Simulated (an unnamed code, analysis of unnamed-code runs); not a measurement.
# F+ centre in corundum: hyperfine coupling, r2SCAN, part 2 of 2

Aim: the hyperfine coupling of the F+ centre in corundum, to be set beside the measurement. Set-up: r2SCAN, 120-site cell, r2SCAN lattice, 500 eV, k: the single point 1/4 1/4 1/4. The model is a cell of 120 host atoms with 1 O taken out. The isotropic coupling follows from the spin density at the nucleus, the nuclear g-factor and the total spin. A meta-GGA costs about twice a GGA and mends lattice constants and part of the gap.

unnamed code; r2SCAN, 120-site cell, r2SCAN lattice, 500 eV, k: the single point 1/4 1/4 1/4.

So far: The starting structure; Relaxation, charge +1.

## 2. Relaxation, charge +1 (continued)

Level of this step: plane-wave PAW DFT, r2SCAN; relaxation of all atoms of a defect supercell (unnamed code).

The steps of the relaxation:

```tsv
step	energy less that of the first step (eV)	largest force component (eV/Å)
1	0.0000	2.0690
2	-0.7141	0.6297
3	-0.8482	0.1633
4	-0.8642	0.0223
5	-0.8647	0.0034
```

The atoms that moved most (Å):

```tsv
atom	dx	dy	dz	length
Al35	-0.037	0.086	0.067	0.115
Al90	0.093	0.011	-0.067	0.115
Al11	-0.045	-0.058	0.065	0.098
Al8	-0.028	-0.068	-0.065	0.098
O22	0.054	0.029	0.007	0.061
O26	-0.002	0.061	-0.007	0.061
O42	0.036	0.000	0.035	0.050
O18	-0.018	0.031	-0.035	0.050
```

The atoms nearest to the centre after the run:

```tsv
atom	distance (Å)
Al90	1.969
Al35	1.969
Al8	2.067
Al11	2.067
O22	2.464
O26	2.464
O49	2.592
O21	2.592
```

Numbers from this step:

* free energy: -66524.9466 eV
* total moment: 1 μB
* integral of the absolute spin density: 1.069 μB
* spin contamination: 0.002056

The relaxation ends 7.3 meV an atom lower, with a largest force component of 0.0034 eV/Å.

## 3. Contact spin densities

The relaxed structure is kept, and the final numbers are taken at the final level and k-points.

This step: plane-wave PAW DFT, r2SCAN; single point of a defect supercell.

point/input.yaml

```yaml
crystal:
  lattice:
    - [9.51785944, 0.0, 0.0]
    - [-4.75892972, 8.24270806, 0.0]
    - [0.0, 0.0, 12.99524584]
  atoms:
    - { symbol: Al, position: [-0.000646744, -0.001564983, 0.351558905] }
    - { symbol: Al, position: [0.166359802, 0.332919088, 0.01832222] }
[... 5 atom lines left out ...]
    - { symbol: Al, position: [0.159603404, 0.325123196, 0.309744574] }
[... 2 atom lines left out ...]
    - { symbol: Al, position: [0.158453964, 0.326267307, 0.523589326] }
[... 6 atom lines left out ...]
    - { symbol: O, position: [0.333294545, 0.323589279, 0.580615481] }
[... 2 atom lines left out ...]
    - { symbol: O, position: [0.346882431, 0.348317938, 0.251955991] }
    - { symbol: O, position: [0.020890367, 0.336811589, 0.417180912] }
[... 3 atom lines left out ...]
    - { symbol: O, position: [0.170144852, 0.187556148, 0.41615142] }
[... 8 atom lines left out ...]
    - { symbol: Al, position: [0.334662966, 0.677059622, 0.486568156] }
[... 6 atom lines left out ...]
    - { symbol: O, position: [0.156921765, 0.499962212, 0.252718885] }
[... 1 atom line left out ...]
    - { symbol: O, position: [0.484988265, 0.666153928, 0.581552308] }
[... 4 atom lines left out ...]
    - { symbol: O, position: [0.181650714, 0.513547281, 0.581377322] }
[... 40 atom lines left out ...]
    - { symbol: Al, position: [0.51039207, 0.501328724, 0.346765897] }
[... 14 atom lines left out ...]
    - { symbol: O, position: [0.499487872, 0.651656833, 0.251781477] }
[... 13 atom lines left out ...]
    - { symbol: O, position: [0.986630155, 0.819254824, 0.083490309] }
total_charge: 1
basis:
  ecutwfc: 500
  xc_grid: 2
hamiltonian:
  xc: r2scan
kpoints:
  mp_grid: { grid: [1, 1, 1], shift: [0.25, 0.25, 0.25] }
magnetization:
  spin_polarized: true
  initial_magnetization: 1
  spin_locking: { lock_magnetization: hard }
scf:
  occupations: { method: fermi_dirac, width: 0.01 }
  max_iter: 120
output:
  forces: true
  efg: {}
  eigenvalues: true
checkpoint:
  read: "../relax.run"
```

Started as:

```console
$ dft run input.yaml --threads 2 --pin off --max-ram 4710MiB --backend cpu --events-out ev --progress --plain --runs-dir out
```

Numbers of over 12 decimals in the logs are rounded to 6 here.

Output:

```text
[...]
Warning: the atoms were moved onto the symmetric positions of the space group found under crystal.symmetry.tolerance 1.0e-5 (fractional; [...]
[...]
Warning: checkpoint.read: the run can stay near the saved state's solution: 9 site(s) moved relative to the saved geometry (max |Δs| = 1.382e-6 fractional); [...]
[...]
Crystal: 119 atoms, lattice volume = 1019.515 Å³
Basis set: ecut = 500 eV, 25925 PW (Γ), exchange–correlation on 144×144×192 points (8 copies of the dense FFT grid, shifted against one another)
Bands: 404, of which v1, the nominal top of the filled ones, is band 285 counted from 1 (284 counted from 0)
Symmetry: 1 space group operations
k-points: 1
[...]
Starting moments: Σ|m| = 1 μB on 119 of 119 sites; this step starts from the density that it was given
[...]
atom  21  O  V_zz =    -4.820120   η = 0.6982   by run symmetry: allowed
[...]
atom  22  O  V_zz =    -4.366127   η = 0.3636   by run symmetry: allowed
[...]
atom  26  O  V_zz =    -4.367561   η = 0.3637   by run symmetry: allowed
[...]
atom  35  Al V_zz =    +2.175590   η = 0.2555   by run symmetry: allowed
[...]
atom  42  O  V_zz =    -3.661140   η = 0.6443   by run symmetry: allowed
[...]
atom  49  O  V_zz =    -4.820878   η = 0.6984   by run symmetry: allowed
[...]
atom  90  Al V_zz =    +2.177147   η = 0.2559   by run symmetry: allowed
[...]
--- Band table (eV) ---
[...]
[key lines of the parts left out:]
SCF converged after 3 iterations
Magnetization: 1.0000 μB (285.0000 up, 284.0000 down)
Free energy (F): -66524.946567 eV
Fermi energy:    10.769389 (↑ 12.227077, ↓ 9.491100) eV
```

Wall time 3.1 min (2 threads of Arm Neoverse V2, shared host); peak memory 3.3 GiB.

Reading the cycles: dr2 is the Hartree energy of the density residual (eV), the measure of convergence; HF is the Harris–Foulkes estimate of the energy, which meets the free energy F at convergence.

This step gave:

| Item | Value |
| --- | --- |
| free energy | -66524.9466 eV |
| total moment | 1 μB |
| integral of the absolute spin density | 1.069 μB |
| spin contamination | 0.002056 |

The atoms' spheres hold 0.30 of the 1 μB, none over 0.03 μB.

Isotropic hyperfine couplings from the contact spin densities (Fermi contact term with core polarisation, no dipolar part), the largest:

```tsv
atom	isotope	distance from the centre (Å)	contact spin density (e/Å³)	A (MHz)
Al90	27Al	1.97	0.836	144.4
Al35	27Al	1.97	0.834	144.0
Al8	27Al	2.07	0.167	28.9
Al11	27Al	2.07	0.166	28.7
O21	17O	2.59	0.297	-26.7
O49	17O	2.59	0.297	-26.6
O22	17O	2.46	0.269	-24.1
O26	17O	2.46	0.269	-24.1
O105	17O	2.70	0.169	-15.2
O44	17O	2.70	0.169	-15.2
```

## 4. Summary of results

* 27Al, the pair with the larger coupling: 144.2 MHz
* 27Al, the pair with the smaller coupling: 28.8 MHz
* integral of the absolute spin density: 1.07 μB
* time of the whole chain: 16 min on 2 threads

In words: 27Al, the pair with the larger coupling: computed 144.2 MHz, measured 147 MHz; 2.8 MHz (2 %) below the measurement. 27Al, the pair with the smaller coupling: computed 28.8 MHz, measured 29.8 MHz; 1.0 MHz (3 %) below the measurement. Only the isotropic (Fermi contact) part is computed, with core polarisation; no vibrational averaging.

[Logs are printed without paths, hosts, clocks, repeated set-up lines and the standing remarks that a program may print on its own settings, such as how far it seeks lower states.]

[Hosts, paths, dates, database ids (printed as entryN), source tags and the programs' standing remarks are cut or masked in the printed files.]

[For some hosts the program warned that the k-mesh of the response run may be too coarse for force constants and the static dielectric constant; such warnings are not shown here.]
